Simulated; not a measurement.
# AlN (F-43m): V_N-V_Al, q = −2, part 2 of 2

Wanted: the geometry of V_N-V_Al at charge −2 in AlN (F-43m), and the states that it brings. We take a cell of 54 host atoms with 1 N and 1 Al taken out.

Plane-wave PAW DFT, r2SCAN and PBEsol; relaxation and single points of a defect supercell at fixed charge in a uniform background.

So far: Starting point; Relaxation, r2SCAN.

## Step 3: Single point

Level of this step: plane-wave PAW DFT, r2SCAN; single point of a charged defect supercell on the structure relaxed with r2SCAN; PAW set soft_1.

Defect states can disperse in a cell of this size, so the energy is taken again at a 2×2×2 shifted mesh, on the relaxed structure. This run also reports how far each state near the gap is spread.

The sampling is now a 2×2×2 shifted mesh.

qm2.point/input.yaml

```yaml
crystal:
  checkpoint: "../qm2.relax.run"
  host: checkpoint
total_charge: -2
basis:
  ecutwfc: 500
  xc_grid: 2
hamiltonian:
  xc: r2scan
  pseudopotentials: { kind: paw, paw: { folder: soft_1 } }
kpoints:
  mp_grid: { grid: [2, 2, 2], shift: [0.5, 0.5, 0.5] }
scf:
  occupations: { method: fermi_dirac, width: 0.01 }
  max_iter: 80
output:
  forces: true
  eigenvalues: true
  charged_corrections:
    epsilon: 4.64
    static_epsilon: 8.51
    defect_position: [0.375, 0.375, 0.541667]
  eigenstates: { localisation: true }
  populations: true
checkpoint:
  read: "../qm2.relax.run"
  write: "../qm2.point.run"
  compress: false
  write_wavefunctions: false
  write_every: 100000
```

Command:

```
> dft run input.yaml --threads 4 --pin off --max-ram 7536MiB --backend cpu --events-out ev --progress --plain --runs-dir out
```

Numbers of over 12 decimals in the logs are rounded to 6 here.

What it wrote:

```text
[...]
crystal.checkpoint: the structure is that of <dir>, a `relax` run, at its step 7: its result, under r2scan at a charge of -2 e; 52 atoms read, 0 with a starting moment; crystal.structure_sha256 for this input is
[...]
Crystal: 52 atoms, lattice volume = 563.102 Å³
Basis set: ecut = 500 eV, 14331 PW (Γ), exchange–correlation on 144×144×144 points (8 copies of the dense FFT grid, shifted against one another)
Bands: 157, of which v1, the nominal top of the filled ones, is band 105 counted from 1 (104 counted from 0)
Symmetry: 1 space group operations
[...]
k-points: 4 of 8 (time reversal used)
[...]
SCF iter   7: F=-24115.658920 eV  HF=-24115.658920 eV  |F-HF|=4.29e-8  |Δ(HF+E_count)|=   1.02e-7  Δρ=3.82e-6  dr2=8.31e-8  dr2_τ=1.15e-8  ethr=4.76e-11  ⟨swp⟩=12.5  Hψ=3131  notcnv=0
SCF 1 converged in 7 iterations: F = -24115.658920 eV  dr2 = 8.31e-8
[...]
SCF converged after 7 iterations
Free energy (F): -24115.658920 eV
[...]
Internal energy: -24115.658920 eV  (E = F + TS)
E sigma→0 (E₀):  -24115.658920 eV
Fermi energy:    9.172707 eV
[...]
--- Forces (eV/Å), atoms counted from 1 ---
  atom   1  Al     0.04416422     0.04523479     0.05356098
  atom   2  N     -0.02978516    -0.02896810    -0.07426367
  [... 8 atoms left out ...]
  atom  11  Al     0.08371791     0.07128141     0.03452810
  atom  12  N     -0.10781368     0.01369874     0.03763721
  [... 4 atoms left out ...]
  atom  17  Al     0.01428969     0.03714830     0.00428911
  [... 5 atoms left out ...]
  atom  23  Al     0.07133707     0.08162134     0.03226132
  atom  24  N      0.01608750    -0.11067416     0.03585924
  [... 2 atoms left out ...]
  atom  27  Al    -0.01203403    -0.01625410     0.09432875
  atom  28  N     -0.14860097    -0.15012742    -0.11806561
  [... 2 atoms left out ...]
  atom  31  Al    -0.08326883     0.00447718     0.02136981
  [... 7 atoms left out ...]
  atom  39  Al     0.03631591     0.01671394     0.00616448
  [... 3 atoms left out ...]
  atom  43  Al     0.00764164    -0.08670027     0.02340515
  [... 9 atoms left out ...]
  max |Σ_I F_I| component: 1.26e-2 eV/Å
--- Charged-cell corrections in eV (Makov–Payne, q = -2.000 e, ε = 4.640 of the electrons, 8.510 with the ions) ---
[...]
E_corr1          = +2.170906  (monopole, q²α_M/2εL)
  F Makov-Payne    = n/a  (the rows are of the electrons' constant alone; dft place-levels tells what screens the charge)
[...]
--- Band table (eV) ---
[...]
[... further k-points left out ...]
--- Löwdin populations: 52 sites ---
  site symbol       q [e]
     0     Al      1.9097
     1      N      6.0653
  [... 8 atoms left out ...]
    10     Al      1.9206
    11      N      6.1003
  [... 4 atoms left out ...]
    16     Al      1.9214
  [... 5 atoms left out ...]
    22     Al      1.9205
    23      N      6.1004
  [... 2 atoms left out ...]
    26     Al      2.1487
    27      N      6.1046
  [... 2 atoms left out ...]
    30     Al      2.1502
  [... 7 atoms left out ...]
    38     Al      1.9213
  [... 3 atoms left out ...]
    42     Al      2.1500
  [... 9 atoms left out ...]
  spilling = 0.008554 (of n_electrons = 210.000000)
```

The job ended after 69 s (4 threads of Arm Neoverse N1, shared host; peak memory 2.4 GiB).

Under r2SCAN at a 2×2×2 shifted mesh the largest force component on this structure is 0.15 eV/Å, so it isn't at rest in these settings.

States next to the filling edge at the first k-point, on the run's own zero (eigenstates.tsv). The participation number counts the atoms that a state is spread over, of 52; bands count from 0.

| spin | band | energy (eV) | occupation | participation | largest share on | share |
| --- | --- | --- | --- | --- | --- | --- |
| both | 99 | 6.118 | 2.00 | 15.3 | N28 | 0.20 |
| both | 100 | 6.214 | 2.00 | 11.1 | N28 | 0.24 |
| both | 101 | 6.417 | 2.00 | 7.3 | N28 | 0.21 |
| both | 102 | 6.957 | 2.00 | 10.7 | Al31 | 0.16 |
| both | 103 | 7.717 | 2.00 | 3.7 | N28 | 0.49 |
| both | 104 | 7.870 | 2.00 | 3.8 | N12 | 0.36 |
| both | 105 | 10.793 | 0.00 | 16.0 | Al31 | 0.13 |
| both | 106 | 11.119 | 0.00 | 16.4 | Al27 | 0.14 |
| both | 107 | 11.360 | 0.00 | 46.6 | Al3 | 0.03 |
| both | 108 | 11.553 | 0.00 | 43.5 | Al27 | 0.05 |
| both | 109 | 11.556 | 0.00 | 39.7 | Al31 | 0.06 |

Under r2SCAN at the first k-point of a 2×2×2 shifted mesh, the highest filled state is spread over 4 of 52 atoms, and the lowest empty one, 2.92 eV above it, is spread over 16 of 52 atoms.

Löwdin populations of the atoms near the centre, and their excess over far atoms of the same element, which can also hold differences between inequivalent host sites (the log counts sites from 0):

| atom | distance from the centre (Å) | electrons | excess |
| --- | --- | --- | --- |
| Al27 | 2.33 | 2.149 | 0.237 |
| Al31 | 2.35 | 2.150 | 0.239 |
| Al43 | 2.35 | 2.150 | 0.239 |
| N12 | 2.52 | 6.100 | 0.035 |
| N24 | 2.52 | 6.100 | 0.035 |
| N28 | 2.55 | 6.105 | 0.039 |
| Al11 | 3.19 | 1.921 | 0.009 |
| Al23 | 3.19 | 1.921 | 0.009 |

## Step 4: Single point, PBEsol

PBEsol on the same structure is run to see how far the result rests on the functional, though not on the errors that semilocal functionals share.

qm2.pbesol/input.yaml

```yaml
crystal:
  checkpoint: "../qm2.relax.run"
  host: checkpoint
total_charge: -2
basis:
  ecutwfc: 420
  xc_grid: 2
hamiltonian:
  xc: pbesol
  pseudopotentials: { kind: paw, paw: { folder: soft_1 }, xc_functional: pbe }
kpoints:
  mp_grid: { grid: [2, 2, 2], shift: [0.5, 0.5, 0.5] }
scf:
  occupations: { method: fermi_dirac, width: 0.01 }
  max_iter: 80
output:
  forces: true
  eigenvalues: true
  charged_corrections:
    epsilon: 4.64
    static_epsilon: 8.51
    defect_position: [0.375, 0.375, 0.541667]
checkpoint:
  write: "../qm2.pbesol.run"
  compress: false
  write_wavefunctions: false
  write_every: 100000
```

What it wrote:

```text
[...]
Crystal: 52 atoms, lattice volume = 563.102 Å³
Basis set: ecut = 420 eV, 10969 PW (Γ), exchange–correlation on 128×128×128 points (8 copies of the dense FFT grid, shifted against one another)
Bands: 157, of which v1, the nominal top of the filled ones, is band 105 counted from 1 (104 counted from 0)
Symmetry: 1 space group operations
[...]
k-points: 4 of 8 (time reversal used)
[...]
SCF iter   1: F=—  HF=-23560.722558 eV  |F-HF|=—  |Δ(HF+E_count)|=         —  Δρ=1.18e-1  dr2=9.87e1  ethr=3.10e-3  ⟨swp⟩=6.0  Hψ=2743  notcnv=0  defer=90
[...]
SCF iter   5: F=—  HF=-23530.531993 eV  |F-HF|=—  |Δ(HF+E_count)|=   1.03e-2  Δρ=1.13e-3  dr2=5.18e-3  ethr=2.98e-5  ⟨swp⟩=2.0  Hψ=906  notcnv=0  defer=46
[...]
atom   1  Al     0.04450290     0.04524906     0.04099855
  atom   2  N     -0.02752076    -0.02679487    -0.04980293
  [... 8 atoms left out ...]
  atom  11  Al     0.02969822     0.02073604    -0.00731331
  atom  12  N     -0.20047858     0.11535908     0.13185601
  [... 4 atoms left out ...]
  atom  17  Al     0.05355403    -0.01236981     0.05646778
  [... 5 atoms left out ...]
  atom  23  Al     0.02096984     0.02753039    -0.00943976
  atom  24  N      0.11769252    -0.20307664     0.13004862
  [... 2 atoms left out ...]
  atom  27  Al     0.05931884     0.05513450     0.14155707
  atom  28  N     -0.23064149    -0.23197810    -0.21051201
  [... 2 atoms left out ...]
  atom  31  Al    -0.13287839     0.07379999    -0.04999292
  [... 7 atoms left out ...]
  atom  39  Al    -0.01321543     0.05586123     0.05846208
  [... 3 atoms left out ...]
  atom  43  Al     0.07681310    -0.13623738    -0.04785049
  [... 9 atoms left out ...]
  max |Σ_I F_I| component: 1.21e-5 eV/Å
[...]
E_corr1          = +2.170906  (monopole, q²α_M/2εL)
[...]
--- Band table (eV) ---
[...]
[... further k-points left out ...]
[key lines of the parts left out:]
SCF converged after 11 iterations
Free energy (F): -23530.533377 eV
Fermi energy:    8.964180 eV
```

Wall time 35 s (4 threads); peak memory 1.8 GiB.

Under PBEsol at a 2×2×2 shifted mesh the largest force component on this structure is 0.23 eV/Å, so it isn't at rest in these settings. Filled and empty levels lie 2.04 eV apart.

From the caveats of place-levels on the r2SCAN run of this state at a 2×2×2 shifted mesh, each cut to its opening words:

- charge −2: it parts from the run at its places by a charge that spreads by about 1.4 Å along one vector (1.3 Å or more is wide), by its potential at epsilon 4.64, taken [...]
- charge −2: its alignment with the host at atomic sites is doubtful: the mean over the far sites moves by +0.0551 eV from their farther parts to their nearer, more than [...]
- charge −2: the far atoms show a dipole or second moment of the defect's charge, for which the correction takes or leaves out 1.074 eV: further moments aren't read, and [...]
- charge −2: its displacements don't fall off away from the defect: farther atoms stand 0.016 Å off the host's places

## Step 5: What came out

| Item | Value |
| --- | --- |
| charge | −2 |
| total moment | none, the run has no spin polarisation |
| energy gained in the first finished relaxation of this state as set up | 2.55 eV, from the randomly displaced start |
| largest displacement from the ideal sites (r2SCAN) | 0.18 Å |
| atoms nearest to the centre (r2SCAN) | Al 2.33, Al 2.35, Al 2.35, N 2.52, N 2.52, N 2.55 Å |
| highest filled state at the first k-point | spread over 4 of 52 atoms |
| lowest empty state at the first k-point | 2.92 eV above it, spread over 16 of 52 atoms |

What this shows: At charge −2 the cell relaxes by 2.55 eV from its start (a figure that depends in part on that start) in its first finished relaxation; after the last one (r2SCAN) atoms stand up to 0.18 Å from the ideal sites; at the first k-point the highest filled state is spread over 4 of 52 atoms and the lowest empty one lies 2.92 eV above it. place-levels (r2SCAN) holds charge −2 at 0 μB (lowest) and 2 μB (2.42 eV over the lowest), and puts (−1/−2) at 2.45 eV above the valence top, with a gap of 3.92 eV. The energy fell by 2.552 eV from the randomly displaced start; against the sites as typed, N28 ends farthest off, by 0.18 Å, once the mean shift is taken out. Under r2SCAN at a 2×2×2 shifted mesh the largest force component on this structure is 0.15 eV/Å, so it isn't at rest in these settings. Against a neutral run at the same places, place-levels reads the difference in charge as wide (1.36 Å where it is widest against the cell, wide from 1.31 Å); the carrier so read can be that of either run. Keep in mind: r2SCAN makes the gap too small and tends to spread out bound carriers; force components of up to 0.15 eV/Å remain in a run at the final settings.

[Logs are printed without paths, hosts, clocks, repeated set-up lines and the standing remarks that a program may print on its own settings, such as how far it seeks lower states.]

[Hosts, paths, dates, database ids (printed as entryN), source tags and the programs' standing remarks are cut or masked in the printed files.]

[A defect's name tells the site on which it was built; relaxed atoms can leave that site.]

[For some hosts the program warned that the k-mesh of the response run may be too coarse for force constants and the static dielectric constant; such warnings are not shown here.]
